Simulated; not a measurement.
# Magnetic state of CuO (Tenorite) from several starts, part 2 of 2

Wanted: the moments of CuO (Tenorite) and the energy of each order that was tried.

Plane-wave spin-polarised DFT; first run at PBE with U = 6 eV on Cu d; each input names its own settings.

So far, largest site moment (μB): step 2 (start 1: ferro ++) 0.628; step 6 (start 5: antiferro q=(1/2,1/2,0) +−−+) 0.603; step 7 (run 6 (antiferro q=(0,1/2,1/2) +−−+)) 0.561; step 8 (order 7, typed as antiferro q=(1/2,1/2,0) +−+−) 0.561; step 9 (start 8: antiferro +−) 0.555.

**10. Start 9: antiferro q=(0,1/2,1/2) +−+−**

An open shell under U can end in several orbital states, so this order is run again from the occupation matrices of the lowest run so far.

The input, input.yaml:

```yaml
crystal:
  lattice:
    - [2.34185, -1.7113, 0.0]
    - [4.6837, 3.4226, 0.0]
    - [1.4918225732, 1.7113, 5.0578693947]
  atoms:
    - { symbol: Cu, position: [0.0, 0.25, 0.0], spin: 1.0 }
    - { symbol: Cu, position: [0.0, 0.75, 0.0], spin: -1.0 }
    - { symbol: Cu, position: [0.5, 0.75, 0.5], spin: 1.0 }
    - { symbol: Cu, position: [0.5, 0.25, 0.5], spin: -1.0 }
    - { symbol: O, position: [0.5816, 0.0842, 0.25] }
    - { symbol: O, position: [0.5816, 0.5842, 0.25] }
    - { symbol: O, position: [0.4184, 0.9158, 0.75] }
    - { symbol: O, position: [0.4184, 0.4158, 0.75] }
magnetization:
  spin_polarized: true
kpoints:
  mp_grid: { grid: [8, 4, 8] }
hamiltonian:
  xc: pbe
  hubbard:
    occupation_matrices:
      a0_more:
        matrix:
          - [0.9964, -0.001, -0.0016, -0.0008, 0.0033]
          - [-0.001, 0.9906, 0.0049, -0.0021, 0.0025]
          - [-0.0016, 0.0049, 0.9908, 0.0004, 0.0035]
          - [-0.0008, -0.0021, 0.0004, 0.9966, 0.0027]
          - [0.0033, 0.0025, 0.0035, 0.0027, 0.9878]
      a0_less:
        matrix:
          - [0.9958, 0.0028, -0.0034, -0.0001, 0.0045]
          - [0.0028, 0.6788, 0.2272, -0.0975, -0.0327]
          - [-0.0034, 0.2272, 0.8329, 0.0688, 0.029]
          - [-0.0001, -0.0975, 0.0688, 0.9663, -0.0086]
          - [0.0045, -0.0327, 0.029, -0.0086, 0.983]
      a1_more:
        matrix:
          - [0.9965, -0.0004, 0.0016, -0.0006, -0.0035]
          - [-0.0004, 0.9891, -0.0057, -0.0034, -0.0024]
          - [0.0016, -0.0057, 0.9906, -0.0006, 0.0035]
          - [-0.0006, -0.0034, -0.0006, 0.9958, -0.0024]
          - [-0.0035, -0.0024, 0.0035, -0.0024, 0.9877]
      a1_less:
        matrix:
          - [0.9959, 0.0066, 0.0067, 0.0011, -0.0044]
          - [0.0066, 0.6814, -0.2284, -0.1006, 0.0333]
          - [0.0067, -0.2284, 0.8297, -0.0726, 0.0297]
          - [0.0011, -0.1006, -0.0726, 0.9643, 0.0088]
          - [-0.0044, 0.0333, 0.0297, 0.0088, 0.9832]
    sites:
      - { site: 0, l: d, u_eff: 6.0, starting_ns: [{ spin: up, occupation_matrix: a0_more }, { spin: down, occupation_matrix: a0_less }] }
      - { site: 1, l: d, u_eff: 6.0, starting_ns: [{ spin: up, occupation_matrix: a0_less }, { spin: down, occupation_matrix: a0_more }] }
      - { site: 2, l: d, u_eff: 6.0, starting_ns: [{ spin: up, occupation_matrix: a1_more }, { spin: down, occupation_matrix: a1_less }] }
      - { site: 3, l: d, u_eff: 6.0, starting_ns: [{ spin: up, occupation_matrix: a1_less }, { spin: down, occupation_matrix: a1_more }] }
    projectors: ortho-atomic
  pseudopotentials: { kind: paw, paw: { folder: soft_1 } }
scf:
  occupations: { method: fermi_dirac, width: 0.05 }
  lower_state_search: "off"
checkpoint:
  write: ground.run
  compress: false
  write_wavefunctions: false
  write_every: 100000
```

Started as:

```bash
> dft run input.yaml --threads 4 --pin off --max-ram 8192MiB --backend cpu --events-out ev --progress --plain --runs-dir out
```

Elapsed: 16 s, on 4 threads of Intel Xeon at 2.60GHz (Ice Lake), shared host; peak memory 1.2 GiB.

The run ends antiferromagnetic, with moments up to 0.602 μB, 6.70 meV an atom below the first run in free energy.

It ends on the same state as the earlier run of this order.

**11. Start 10: antiferro q=(1/2,1/2,0) +−−+**

An open shell under U can end in several orbital states, so this order is run again from the occupation matrices of the lowest run so far.

input.yaml, as its differences from that of step 10:

```diff
@@ -2,14 +2,14 @@
   lattice:
-    - [2.34185, -1.7113, 0.0]
-    - [4.6837, 3.4226, 0.0]
-    - [1.4918225732, 1.7113, 5.0578693947]
+    - [4.6837, -3.4226, 0.0]
+    - [4.6837, 0.0, 0.0]
+    - [-0.8500274268, 0.0, 5.0578693947]
   atoms:
-    - { symbol: Cu, position: [0.0, 0.25, 0.0], spin: 1.0 }
-    - { symbol: Cu, position: [0.0, 0.75, 0.0], spin: -1.0 }
-    - { symbol: Cu, position: [0.5, 0.75, 0.5], spin: 1.0 }
-    - { symbol: Cu, position: [0.5, 0.25, 0.5], spin: -1.0 }
-    - { symbol: O, position: [0.5816, 0.0842, 0.25] }
-    - { symbol: O, position: [0.5816, 0.5842, 0.25] }
-    - { symbol: O, position: [0.4184, 0.9158, 0.75] }
-    - { symbol: O, position: [0.4184, 0.4158, 0.75] }
+    - { symbol: Cu, position: [0.75, 0.5, 0.0], spin: 1.0 }
+    - { symbol: Cu, position: [0.25, 0.5, 0.0], spin: -1.0 }
+    - { symbol: Cu, position: [0.25, 0.0, 0.5], spin: -1.0 }
+    - { symbol: Cu, position: [0.75, 0.0, 0.5], spin: 1.0 }
+    - { symbol: O, position: [0.0816, 0.4184, 0.25] }
+    - { symbol: O, position: [0.5816, 0.4184, 0.25] }
+    - { symbol: O, position: [0.9184, 0.5816, 0.75] }
+    - { symbol: O, position: [0.4184, 0.5816, 0.75] }
 magnetization:
@@ -17,3 +17,3 @@
 kpoints:
-  mp_grid: { grid: [8, 4, 8] }
+  mp_grid: { grid: [4, 8, 8] }
 hamiltonian:
@@ -53,4 +53,4 @@
       - { site: 1, l: d, u_eff: 6.0, starting_ns: [{ spin: up, occupation_matrix: a0_less }, { spin: down, occupation_matrix: a0_more }] }
-      - { site: 2, l: d, u_eff: 6.0, starting_ns: [{ spin: up, occupation_matrix: a1_more }, { spin: down, occupation_matrix: a1_less }] }
-      - { site: 3, l: d, u_eff: 6.0, starting_ns: [{ spin: up, occupation_matrix: a1_less }, { spin: down, occupation_matrix: a1_more }] }
+      - { site: 2, l: d, u_eff: 6.0, starting_ns: [{ spin: up, occupation_matrix: a1_less }, { spin: down, occupation_matrix: a1_more }] }
+      - { site: 3, l: d, u_eff: 6.0, starting_ns: [{ spin: up, occupation_matrix: a1_more }, { spin: down, occupation_matrix: a1_less }] }
     projectors: ortho-atomic
```

Elapsed: 17 s, on 4 threads; peak memory 1.2 GiB; 66 s of CPU time.

The run ends antiferromagnetic, with moments up to 0.603 μB, 4.53 meV an atom below the first run in free energy.

It ends on the same state as the earlier run of this order.

**12. Run 11 (ferro ++)**

The same order again, its shells started from the orbital state of the lowest run.

input.yaml, as its differences from that of step 11:

```diff
@@ -2,13 +2,9 @@
   lattice:
-    - [4.6837, -3.4226, 0.0]
-    - [4.6837, 0.0, 0.0]
+    - [2.34185, -1.7113, 0.0]
+    - [2.34185, 1.7113, 0.0]
     - [-0.8500274268, 0.0, 5.0578693947]
   atoms:
-    - { symbol: Cu, position: [0.75, 0.5, 0.0], spin: 1.0 }
-    - { symbol: Cu, position: [0.25, 0.5, 0.0], spin: -1.0 }
-    - { symbol: Cu, position: [0.25, 0.0, 0.5], spin: -1.0 }
-    - { symbol: Cu, position: [0.75, 0.0, 0.5], spin: 1.0 }
-    - { symbol: O, position: [0.0816, 0.4184, 0.25] }
+    - { symbol: Cu, position: [0.0, 0.5, 0.0], spin: 1.0 }
+    - { symbol: Cu, position: [0.5, 0.0, 0.5], spin: 1.0 }
     - { symbol: O, position: [0.5816, 0.4184, 0.25] }
-    - { symbol: O, position: [0.9184, 0.5816, 0.75] }
     - { symbol: O, position: [0.4184, 0.5816, 0.75] }
@@ -17,3 +13,3 @@
 kpoints:
-  mp_grid: { grid: [4, 8, 8] }
+  mp_grid: { grid: [8, 8, 8] }
 hamiltonian:
@@ -52,5 +48,3 @@
       - { site: 0, l: d, u_eff: 6.0, starting_ns: [{ spin: up, occupation_matrix: a0_more }, { spin: down, occupation_matrix: a0_less }] }
-      - { site: 1, l: d, u_eff: 6.0, starting_ns: [{ spin: up, occupation_matrix: a0_less }, { spin: down, occupation_matrix: a0_more }] }
-      - { site: 2, l: d, u_eff: 6.0, starting_ns: [{ spin: up, occupation_matrix: a1_less }, { spin: down, occupation_matrix: a1_more }] }
-      - { site: 3, l: d, u_eff: 6.0, starting_ns: [{ spin: up, occupation_matrix: a1_more }, { spin: down, occupation_matrix: a1_less }] }
+      - { site: 1, l: d, u_eff: 6.0, starting_ns: [{ spin: up, occupation_matrix: a1_more }, { spin: down, occupation_matrix: a1_less }] }
     projectors: ortho-atomic
```

Wall time 13 s (4 threads); peak memory 0.8 GiB; 50 s of CPU time.

The run ends ferromagnetic, with moments up to 0.628 μB.

It ends on the same state as the earlier run of this order.

**13. Energies of the orders**

Lowest of the starts tried; no proof of the ground state. Ranking, by row:

```tsv
typed order	final state	order kept	energy over the lowest (meV an atom)	energy (meV a magnetic atom)	largest moment (μB)	net moment (μB a cell)	atoms
antiferro q=(0,1/2,1/2) +--+	antiferromagnetic	yes	0	0	0.561	0	8
antiferro q=(1/2,1/2,0) +-+-	antiferromagnetic	yes	2.676	5.353	0.561	0	8
antiferro +-	antiferromagnetic	yes	7.082	14.16	0.555	0	4
antiferro q=(0,1/2,1/2) +-+-	antiferromagnetic	yes	35.56	71.12	0.602	0	8
antiferro q=(1/2,1/2,0) +--+	antiferromagnetic	yes	37.73	75.45	0.603	0	8
ferro ++	ferromagnetic	yes	42.26	84.52	0.628	1.968	4
```

**14. Outcome**

```
lowest state found                : antiferromagnetic (typed antiferro q=(0,1/2,1/2) +−−+)
largest site moment in that state : 0.561 μB
net moment a cell in that state   : 0 μB
next state                        : antiferromagnetic, 5.35 meV a magnetic atom higher
```

Of the runs that finished, the antiferromagnetic state from the start «antiferro q=(0,1/2,1/2) +−−+» lies lowest, with moments up to 0.561 μB, 5.4 meV a magnetic atom below the next, another antiferromagnetic state. The moment on Cu1 and its copies runs from 0.56 to 0.628 μB over the orders, a modest change.

Caveats: Only free energies at a smearing of 0.05 eV are compared; with states at the Fermi level the differences shift at zero width. Only 6 distinct collinear end states were compared; further patterns, canted and longer-period orders are not in the ranking. The cell is a database entry; whether it is the phase that this substance takes at low temperature was not checked, so the results belong to this structure alone. The program's own search for lower states was off in the run that this rests on.

[Logs and program files are shortened in this print: banners, set-up blocks, solver, clock and traceback lines can be left out without a mark of their own.]

[Logs are printed without paths, hosts, clocks, repeated set-up lines and the standing remarks that a program may print on its own settings, such as how far it seeks lower states.]

[Hosts, paths, dates, database ids (printed as entryN), source tags and the programs' standing remarks are cut or masked in the printed files.]

[Where a cell is said to come from a database of computed structures, the database is the Materials Project.]
